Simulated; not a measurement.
# Ga_C (0) in a 128-atom cell of C (Fd-3m), part 2 of 2

Wanted: the geometry of Ga_C at charge 0 in C (Fd-3m), and the states that it brings. We take a cell of 128 host atoms with 1 C taken out and 1 Ga put in.

Plane-wave PAW DFT, PBEsol; relaxation and single points of a defect supercell.

So far: Starting point; Relaxing the atoms, PBEsol.

### 3. Single point

Level of this step: plane-wave PAW DFT, PBEsol; single point of a neutral defect supercell on the structure relaxed with PBEsol; PAW set soft_1.

Defect states can disperse in a cell of this size, so the energy is taken again at a 2×2×2 shifted mesh, on the relaxed structure. This run also reports how far each state near the gap is spread, and the spin density at the nuclei.

The sampling is now a 2×2×2 shifted mesh.

Contents of q0_M1.point/input.yaml:

```yaml
crystal:
  checkpoint: "../q0_M1.relax.run"
  host: checkpoint
basis:
  ecutwfc: 420
  xc_grid: 2
hamiltonian:
  xc: pbesol
  pseudopotentials: { kind: paw, paw: { folder: soft_1 }, xc_functional: pbe }
kpoints:
  mp_grid: { grid: [2, 2, 2], shift: [0.5, 0.5, 0.5] }
magnetization:
  spin_polarized: true
  initial_magnetization: 1
  spin_locking: { lock_magnetization: hard }
scf:
  occupations: { method: fermi_dirac, width: 0.01 }
  max_iter: 80
output:
  forces: true
  eigenvalues: true
  charged_corrections:
    epsilon: 5.87
    static_epsilon: 5.87
    defect_position: [0.5, 0.5, 0.5]
  eigenstates: { localisation: true }
  populations: true
  efg: {}
checkpoint:
  read: "../q0_M1.relax.run"
  write: "../q0_M1.point.run"
  compress: false
  write_wavefunctions: false
  write_every: 100000
```

On the command line:

```
> dft run input.yaml --threads 4 --pin off --max-ram 7536MiB --backend cpu --events-out ev --progress --plain --runs-dir out
```

Numbers of over 12 decimals in the logs are rounded to 6 here.

The program printed:

```text
[...]
crystal.checkpoint: the structure is that of <dir>, a `relax` run, at its step 12: its result, under pbesol at a charge of 0 e; 128 atoms read, 0 with a starting moment; crystal.structure_sha256 for this input is
[...]
Crystal: 128 atoms, lattice volume = 718.100 Å³
Basis set: ecut = 420 eV, 14163 PW (Γ), exchange–correlation on 144×144×144 points (8 copies of the dense FFT grid, shifted against one another)
Bands: 389, of which v1, the nominal top of the filled ones, is band 261 counted from 1 (260 counted from 0)
Symmetry: 1 space group operations
[...]
k-points: 4 of 8 (time reversal used)
[...]
Stability of the state it starts from, as read at its close in the collinear treatment: not read negative (Ritz values of 1 − χ₀K, real part plus size of imaginary part, from 0.92 to 4.2, by its mixing steps under no symmetry); [...]
Starting moments: Σ|m| = 1 μB on 128 of 128 sites; this step starts from the density that it was given
[...]
iter 1 solved again at ethr=1.82e-5 eV; its pass at ethr=3.10e-3 eV (dr2=9.47e-2 eV) is discarded
[...]
SCF iter   9: F=-35061.462840 eV  HF=-35061.462840 eV  |F-HF|=1.67e-10  |Δ(HF+E_count)|=   1.46e-9  Δρ=1.46e-7 (↑1.39e-7 ↓1.46e-7)  dr2=3.48e-10  dr2_m=5.35e-11  M=1.000 μB ∫|m|=1.038 μB  ethr=1.00e-12  ⟨swp⟩=2.5  Hψ=5236  notcnv=0
SCF 1 converged in 9 iterations: F = -35061.462840 eV  dr2 = 3.48e-10
[...]
SCF converged after 9 iterations
[...]
Magnetization: 1.0000 μB (261.0000 up, 260.0000 down)
Absolute magnetization: 1.0399 μB (∫|ρ↑−ρ↓|, with the PAW one-centre terms)
[...]
Per-site moments (μB) at R_I (Å): [(0.000245622, 0.634250), (0.00113653, 0.634056), (0.000197188, 0.633821), [... 125 left out ...]
Free energy (F): -35061.462840 eV
[...]
Internal energy: -35061.462784 eV  (E = F + TS)
E sigma→0 (E₀):  -35061.462812 eV
Entropy (-TS):   -0.000055 eV (-0.000 meV/atom)
Fermi energy:    14.020425 (↑ 16.032893, ↓ 13.993152) eV
[...]
--- Forces (eV/Å), atoms counted from 1 ---
  atom   1  C      0.02744958     0.04825299     0.02745325
  atom   2  C     -0.02626052    -0.04803066    -0.02659911
  [... 51 atoms left out ...]
  atom  54  C      0.16855574    -0.52167586     0.09157014
  [... 6 atoms left out ...]
  atom  61  C     -0.08033654     0.16547097    -0.09283155
  [... 15 atoms left out ...]
  atom  77  C     -0.07315529     0.08166838    -0.07010027
  atom  78  C      0.31945887    -0.18605688     0.30744299
  atom  79  C     -0.13423054     0.19476956    -0.09720323
  [... 4 atoms left out ...]
  atom  84  C      0.11287524    -0.51348421     0.15829669
  atom  85  Ga    -0.18691501     0.46461616    -0.17303113
  atom  86  C     -0.05024719    -0.09227962    -0.05076294
  [... 4 atoms left out ...]
  atom  91  C     -0.10586190     0.15822609    -0.07050890
  [... 17 atoms left out ...]
  atom 109  C     -0.09527385     0.19019151    -0.12296364
  [... 19 atoms left out ...]
  max |Σ_I F_I| component: 6.58e-6 eV/Å
--- PAW observables at the nuclei: V_zz in 10²¹ V/m², potentials from the cell's mean, atoms counted from 1 ---
  [... 106 lines on atoms farther from the defect left out ...]
  atom  54  C  V_zz =    -3.094050   η = 0.1314   by run symmetry: allowed
            electrostatic potential = -420.915714 V   contact ρ = 859.830675 e/Å³   contact ρ_s (e/Å³): all electrons +0.028947, valence +0.114521
  [... 12 lines on atoms farther from the defect left out ...]
  atom  61  C  V_zz =    -0.226089   η = 0.2435   by run symmetry: allowed
[...]
atom  77  C  V_zz =    -0.474794   η = 0.2841   by run symmetry: allowed
[...]
atom  78  C  V_zz =    -1.907814   η = 0.1174   by run symmetry: allowed
[...]
atom  79  C  V_zz =    +0.266682   η = 0.9058   by run symmetry: allowed
[...]
atom  84  C  V_zz =    -3.085853   η = 0.1330   by run symmetry: allowed
[...]
atom  85  Ga V_zz =   +12.008810   η = 0.6380   by run symmetry: allowed
[...]
atom  86  C  V_zz =    -4.076236   η = 0.0380   by run symmetry: allowed
[...]
atom  91  C  V_zz =    -0.223088   η = 0.2536   by run symmetry: allowed
[...]
atom 109  C  V_zz =    +0.266457   η = 0.9295   by run symmetry: allowed
[...]
--- Band table (eV; the first three rows and the last of 8) ---
[...]
[... further k-points left out ...]
--- Löwdin populations: 128 sites ---
  site symbol       q [e]    m [muB]
     0      C      3.9871     0.0003
     1      C      3.9867     0.0019
  [... 51 atoms left out ...]
    53      C      4.2304     0.1036
  [... 6 atoms left out ...]
    60      C      3.9742     0.0148
  [... 15 atoms left out ...]
    76      C      3.9756     0.0033
    77      C      4.1764     0.2222
    78      C      3.9749     0.0102
  [... 4 atoms left out ...]
    83      C      4.2299     0.1045
    84     Ga     12.2869     0.0769
    85      C      4.2720     0.0079
  [... 4 atoms left out ...]
    90      C      3.9743     0.0148
  [... 17 atoms left out ...]
   108      C      3.9749     0.0101
  [... 19 atoms left out ...]
  spilling = 0.003195 (of n_electrons = 521.000000)
```

The job ended after 5.2 min (4 threads of Arm Neoverse V1, shared host; peak memory 5.6 GiB).

Under PBEsol at a 2×2×2 shifted mesh the largest force component on this structure is 0.52 eV/Å, so it isn't at rest in these settings.

States next to the filling edge at the first k-point, on the run's own zero (eigenstates.tsv). The participation number counts the atoms that a state is spread over, of 128; bands count from 0.

| spin | band | energy (eV) | occupation | participation | largest share on | share |
| --- | --- | --- | --- | --- | --- | --- |
| down | 253 | 12.331 | 1.00 | 109.9 | C106 | 0.01 |
| down | 254 | 12.358 | 1.00 | 109.3 | C59 | 0.02 |
| down | 255 | 12.713 | 1.00 | 100.7 | C86 | 0.04 |
| down | 256 | 13.105 | 1.00 | 79.1 | C54 | 0.05 |
| down | 257 | 13.143 | 1.00 | 85.3 | C78 | 0.06 |
| down | 258 | 13.773 | 1.00 | 11.6 | C86 | 0.25 |
| down | 259 | 14.065 | 0.00 | 17.5 | C54 | 0.14 |
| down | 260 | 14.271 | 0.00 | 15.1 | C78 | 0.21 |
| down | 261 | 18.187 | 0.00 | 113.8 | C77 | 0.02 |
| down | 262 | 18.194 | 0.00 | 115.8 | C52 | 0.01 |
| down | 263 | 18.243 | 0.00 | 117.1 | C43 | 0.02 |
| up | 255 | 12.702 | 1.00 | 98.6 | C86 | 0.04 |
| up | 256 | 13.061 | 1.00 | 68.9 | C54 | 0.06 |
| up | 257 | 13.073 | 1.00 | 69.6 | C78 | 0.07 |
| up | 258 | 13.721 | 1.00 | 11.9 | C86 | 0.24 |
| up | 259 | 13.945 | 1.00 | 21.1 | C54 | 0.13 |
| up | 260 | 14.048 | 1.00 | 21.3 | C78 | 0.17 |
| up | 261 | 18.178 | 0.00 | 113.7 | C77 | 0.02 |
| up | 262 | 18.186 | 0.00 | 115.9 | C52 | 0.01 |
| up | 263 | 18.234 | 0.00 | 117.4 | C43 | 0.02 |
| up | 264 | 18.253 | 0.00 | 118.8 | C94 | 0.01 |
| up | 265 | 18.263 | 0.00 | 118.3 | C23 | 0.01 |

Löwdin populations of the atoms near the centre, and their excess over far atoms of the same element, which can also hold differences between inequivalent host sites (the log counts sites from 0):

| atom | distance from the centre (Å) | electrons | excess |
| --- | --- | --- | --- |
| Ga85 | 0.03 | 12.287 | - |
| C84 | 1.78 | 4.230 | 0.243 |
| C86 | 1.78 | 4.272 | 0.285 |
| C54 | 1.78 | 4.230 | 0.244 |
| C78 | 1.80 | 4.176 | 0.190 |
| C109 | 2.54 | 3.975 | -0.012 |
| C79 | 2.54 | 3.975 | -0.012 |
| C91 | 2.55 | 3.974 | -0.013 |

The largest moments in the atoms' spheres: C78 0.10, C84 0.05, C54 0.05, Ga85 0.03, C72 0.02, C102 0.02 μB.

Isotropic hyperfine couplings from the contact spin densities (Fermi contact term with core polarisation, no dipolar part), the largest:

| atom | isotope | distance from the centre (Å) | contact spin density (e/Å³) | A (MHz) |
| --- | --- | --- | --- | --- |
| Ga85 | 69Ga | 0.03 | -0.375 | -59.7 |
| C78 | 13C | 1.80 | 0.0792 | 13.2 |
| C70 | 13C | 3.91 | 0.0491 | 8.2 |
| C72 | 13C | 3.90 | 0.0439 | 7.3 |
| C102 | 13C | 3.90 | 0.0438 | 7.3 |
| C77 | 13C | 2.56 | -0.0327 | -5.4 |
| C109 | 13C | 2.54 | -0.0298 | -5.0 |
| C79 | 13C | 2.54 | -0.0297 | -4.9 |
| C84 | 13C | 1.78 | 0.0293 | 4.9 |
| C54 | 13C | 1.78 | 0.0289 | 4.8 |

### 4. Outcome

```
charge                                                                 : 0
total moment                                                           : 1.00 μB, locked in the input
energy gained in the first finished relaxation of this state as set up : 12.68 eV, from the randomly displaced start
largest displacement from the ideal sites                              : 0.26 Å
neighbours of Ga85                                                     : C 1.77, C 1.78, C 1.78, C 1.82, C 2.53, C 2.53, C 2.54, C 2.56, C 2.56, C 2.56, C 2.56, C 2.57, C 2.57, C 2.57 Å
move of Ga85 off its site                                              : 0.03 Å
states at the filling edge                                             : highest filled above lowest empty
```

At charge 0 the cell relaxes by 12.68 eV from its start (a figure that depends in part on that start) in its first finished relaxation; after the last one (PBEsol) atoms stand up to 0.26 Å from the ideal sites. place-levels (PBEsol) holds charge 0 at 1 μB, and puts (+1/0) at -0.04 eV (with band filling) and (0/−1) at 0.80 eV above the valence top, with a gap of 4.02 eV. The energy fell by 12.677 eV from the randomly displaced start; against the sites as typed, C78 ends farthest off, by 0.26 Å, once the mean shift is taken out. Under PBEsol at a 2×2×2 shifted mesh, the highest filled level lies above the lowest empty one, over k-points or spin channels, under a smearing of 0.01 eV. What this leaves open: PBEsol makes the gap too small and tends to spread out bound carriers; force components of up to 0.52 eV/Å remain in a run at the final settings.

[Logs are printed without paths, hosts, clocks, repeated set-up lines and the standing remarks that a program may print on its own settings, such as how far it seeks lower states.]

[Hosts, paths, dates, database ids (printed as entryN), source tags and the programs' standing remarks are cut or masked in the printed files.]

[A defect's name tells the site on which it was built; relaxed atoms can leave that site.]

[For some hosts the program warned that the k-mesh of the response run may be too coarse for force constants and the static dielectric constant; such warnings are not shown here.]
